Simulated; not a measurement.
# Collinear magnetic orders of EuGe2

Aim: find out whether EuGe2 carries moments, and which collinear order costs least.

Method: PBEsol with U = 6 eV on Eu f; plane-wave spin-polarised DFT, collinear, default PAW files, self-consistent single point.

Report form: the programs' logs are mostly left out.

In doubt: couplings from runs with rigid moments are approximate, which bears on exchange couplings and what follows from them.

### 1. Set-up

It takes space group P-3m1 (No. 164, trigonal). The conventional cell has a = 4.358 Å, b = 4.358 Å, c = 4.291 Å, α = 90.00°, β = 90.00°, γ = 120.00°. Nearest to Eu lie 12 Ge at 3.26 to 3.35 Å. Nearest to Ge lie 3 Ge at 2.52 Å and 6 Eu at 3.26 to 3.35 Å. Farther neighbours are not listed.

As a file:

```cif
data_structure
_symmetry_space_group_name_H-M 'P-3m1'
_symmetry_Int_Tables_number 164
_cell_length_a 4.3583
_cell_length_b 4.3583
_cell_length_c 4.2906
_cell_angle_alpha 90.000
_cell_angle_beta 90.000
_cell_angle_gamma 120.000
_cell_volume 70.58
loop_
_atom_site_label
_atom_site_type_symbol
_atom_site_symmetry_multiplicity
_atom_site_Wyckoff_symbol
_atom_site_fract_x
_atom_site_fract_y
_atom_site_fract_z
_atom_site_occupancy
Eu1 Eu 1 a 0.00000 0.00000 0.00000 1
Ge1 Ge 2 d 0.66667 0.33333 0.51573 1
```

### 2. Start 1: ferro +

The density is converged from the given moments; the state reached depends on that start.

All moments start parallel, the simplest order.

The input, input.yaml:

```yaml
crystal:
  lattice:
    - [4.3582518841, 0.0, 0.0]
    - [-2.179125942, 3.7743568477, 0.0]
    - [0.0, 0.0, 4.29062733]
  atoms:
    - { symbol: Eu, position: [0.0, 0.0, 0.0], spin: 7.0 }
    - { symbol: Ge, position: [0.66666667, 0.33333333, 0.51573293] }
    - { symbol: Ge, position: [0.33333333, 0.66666667, 0.48426707] }
magnetization:
  spin_polarized: true
kpoints:
  mp_grid: { grid: [10, 10, 10] }
hamiltonian:
  xc: pbesol
  hubbard: { sites: [{ species: Eu, l: f, u_eff: 6.0 }] }
scf:
  occupations: { method: fermi_dirac, width: 0.05 }
  lower_state_search: "off"
checkpoint:
  write: ground.run
  compress: false
  write_wavefunctions: false
  write_every: 100000
```

On the command line:

```bash
$ dft run input.yaml --threads 2 --pin off --max-ram 5120MiB --backend cpu --events-out ev --progress --plain --runs-dir out
```

Run time: 30 s. Hardware: 2 threads of Arm Neoverse V1, shared host; peak memory 0.71 GiB; 55 s of CPU time.

Site moment by atom:

| atom | site moment (μB) |
| --- | --- |
| Eu1 | 6.90 |
| Ge2 | -0.01 |
| Ge3 | -0.01 |

The run ends ferromagnetic, with moments up to 6.90 μB.

### 3. Order 2, typed as antiferro q=(0,0,1/2) +−

Wavevectors q are in fractions of the reciprocal vectors of the first cell as typed.

Opposed moments come next; the k mesh has the same density, so that energies compare.

The cell is doubled to 6 atoms to hold this order.

input.yaml, the sections that differ from step 2:

```yaml
crystal:
  lattice:
    - [4.3582518841, 0.0, 0.0]
    - [-2.179125942, 3.7743568477, 0.0]
    - [0.0, 0.0, 8.58125466]
  atoms:
    - { symbol: Eu, position: [0.0, 0.0, 0.0], spin: 7.0 }
    - { symbol: Eu, position: [0.0, 0.0, 0.5], spin: -7.0 }
    - { symbol: Ge, position: [0.66666667, 0.33333333, 0.257866465] }
    - { symbol: Ge, position: [0.66666667, 0.33333333, 0.757866465] }
    - { symbol: Ge, position: [0.33333333, 0.66666667, 0.242133535] }
    - { symbol: Ge, position: [0.33333333, 0.66666667, 0.742133535] }
kpoints:
  mp_grid: { grid: [10, 10, 5] }
# magnetization, hamiltonian, scf, checkpoint: as in step 2
```

It took 33 s on 2 threads; peak memory 1.1 GiB; 65 s of CPU time.

Site moment by atom:

| atom | site moment (μB) |
| --- | --- |
| Eu1 | 6.92 |
| Eu2 | -6.92 |
| Ge3 | 0.00 |
| Ge4 | 0.00 |
| Ge5 | 0.00 |
| Ge6 | 0.00 |

The run ends antiferromagnetic, with moments up to 6.92 μB, 2.92 meV an atom below the first run in free energy.

### 4. Start 3: antiferro q=(0,1/2,1/2) +−

This order needs a doubled cell of 6 atoms.

This run holds the same structure in another cell (b 4.358 → 8.717 Å, c 8.581 → 6.116 Å, α 90.0 → 44.6°, β 90.0 → 110.9°).

input.yaml, the sections that differ from step 3:

```yaml
crystal:
  lattice:
    - [4.3582518841, 0.0, 0.0]
    - [-4.358251884, 7.5487136954, 0.0]
    - [-2.179125942, 3.7743568477, 4.29062733]
  atoms:
    - { symbol: Eu, position: [0.0, 0.0, 0.0], spin: 7.0 }
    - { symbol: Eu, position: [0.0, 0.5, 0.0], spin: -7.0 }
    - { symbol: Ge, position: [0.66666667, 0.9088002, 0.51573293] }
    - { symbol: Ge, position: [0.66666667, 0.4088002, 0.51573293] }
    - { symbol: Ge, position: [0.33333333, 0.0911998, 0.48426707] }
    - { symbol: Ge, position: [0.33333333, 0.5911998, 0.48426707] }
kpoints:
  mp_grid: { grid: [10, 5, 10] }
# magnetization, hamiltonian, scf, checkpoint: as in step 3
```

The job ended after 77 s (2 threads; peak memory 1.9 GiB).

Site moment by atom:

| atom | site moment (μB) |
| --- | --- |
| Eu1 | 6.91 |
| Eu2 | -6.91 |
| Ge3 | 0.00 |
| Ge4 | 0.00 |
| Ge5 | 0.00 |
| Ge6 | 0.00 |

The run ends antiferromagnetic, with moments up to 6.91 μB, 1.22 meV an atom below the first run in free energy.

### 5. Run 4 (antiferro q=(0,1/2,0) +−)

The cell is doubled to 6 atoms to hold this order.

This run holds the same structure in another cell (c 6.116 → 4.291 Å, α 44.6 → 90.0°, β 110.9 → 90.0°).

input.yaml, the sections that differ from step 4:

```yaml
crystal:
  lattice:
    - [4.3582518841, 0.0, 0.0]
    - [-4.358251884, 7.5487136954, 0.0]
    - [0.0, 0.0, 4.29062733]
  atoms:
    - { symbol: Eu, position: [0.0, 0.0, 0.0], spin: 7.0 }
    - { symbol: Eu, position: [0.0, 0.5, 0.0], spin: -7.0 }
    - { symbol: Ge, position: [0.66666667, 0.166666665, 0.51573293] }
    - { symbol: Ge, position: [0.66666667, 0.666666665, 0.51573293] }
    - { symbol: Ge, position: [0.33333333, 0.333333335, 0.48426707] }
    - { symbol: Ge, position: [0.33333333, 0.833333335, 0.48426707] }
# magnetization, kpoints, hamiltonian, scf, checkpoint: as in step 4
```

It took 88 s on 2 threads; peak memory 2.1 GiB; 2.9 min of CPU time.

The run ends antiferromagnetic, with moments up to 6.92 μB, 2.15 meV an atom below the first run in free energy.

### 6. The states side by side

Lowest of the starts tried; no proof of the ground state. Ranking, by row:

| typed order | final state | order kept | energy over the lowest (meV an atom) | energy (meV a magnetic atom) | largest moment (μB) | net moment (μB a cell) | atoms |
| --- | --- | --- | --- | --- | --- | --- | --- |
| antiferro q=(0,0,1/2) +- | antiferromagnetic | yes | 0 | 0 | 6.917 | 0 | 6 |
| antiferro q=(0,1/2,0) +- | antiferromagnetic | yes | 0.776 | 2.327 | 6.918 | 0 | 6 |
| antiferro q=(0,1/2,1/2) +- | antiferromagnetic | yes | 1.698 | 5.094 | 6.912 | 0 | 6 |
| ferro + | ferromagnetic | yes | 2.921 | 8.763 | 6.903 | 7.055 | 3 |

### 7. Do the couplings give these energies?

Couplings from a run on the lowest state (rigid moments), the nearest shells, then any above a tenth of the largest J:

| pair | distance (Å) | mean J (meV) | range within the shell (meV) |
| --- | --- | --- | --- |
| Eu–Eu | 4.29 | -0.240 | 0 |
| Eu–Eu | 4.36 | -0.0613 | 0 |
| Eu–Eu | 6.12 | -0.218 | 0 |
| Eu–Eu | 7.55 | 0.136 | 0 |
| Eu–Eu | 8.58 | 0.0257 | 0 |
| Eu–Eu | 8.68 | -0.0929 | 0.038 |
| Eu–Eu | 8.72 | 0.0988 | 0 |
| Eu–Eu | 9.62 | -0.00143 | 0 |

With E = −Σ J e·e over ordered pairs, summed pair by pair out to 11.43 Å, the orders cost (meV a magnetic atom):

| typed order | self-consistent | from the couplings |
| --- | --- | --- |
| antiferro q=(0,0,1/2) +- | 0.0 | 0.0 |
| antiferro q=(0,1/2,0) +- | 2.3 | 3.9 |
| antiferro q=(0,1/2,1/2) +- | 5.1 | 5.6 |
| ferro + | 8.8 | 8.3 |

### 8. Results

* lowest state found: antiferromagnetic (typed antiferro q=(0,0,1/2) +−)
* largest site moment in that state: 6.92 μB
* net moment a cell in that state: 0 μB
* next state: antiferromagnetic, 2.33 meV a magnetic atom higher

What this shows: Of the runs that finished, the antiferromagnetic state from the start «antiferro q=(0,0,1/2) +−» lies lowest, with moments up to 6.92 μB, 2.3 meV a magnetic atom below the next, another antiferromagnetic state. The moments on Eu change by no more than 1 % between the orders, so they keep their size. The couplings rank the orders as the self-consistent runs do; the largest miss is 1.58 meV, on an order at 2.33 meV. These are free energies at a smearing of 0.05 eV; extrapolated to zero width the step to the next state is 1.86 meV a magnetic atom.

Caveats: Only free energies at a smearing of 0.05 eV are compared; with states at the Fermi level the differences shift at zero width. Only 4 distinct collinear end states were compared; further patterns, canted and longer-period orders are not in the ranking. The cell is a computed entry of a database, at its computed volume; whether it is the phase that this substance takes at low temperature was not checked, so the results belong to this structure alone. The program's own search for lower states was off in the run that this rests on. The 4f shell is half filled, so it carries no orbital moment to first order.

[Logs and program files are shortened in this print: banners, set-up blocks, solver, clock and traceback lines can be left out without a mark of their own.]

[Logs are printed without paths, hosts, clocks, repeated set-up lines and the standing remarks that a program may print on its own settings, such as how far it seeks lower states.]

[Hosts, paths, dates, database ids (printed as entryN), source tags and the programs' standing remarks are cut or masked in the printed files.]

[Where a cell is said to come from a database of computed structures, the database is the Materials Project.]
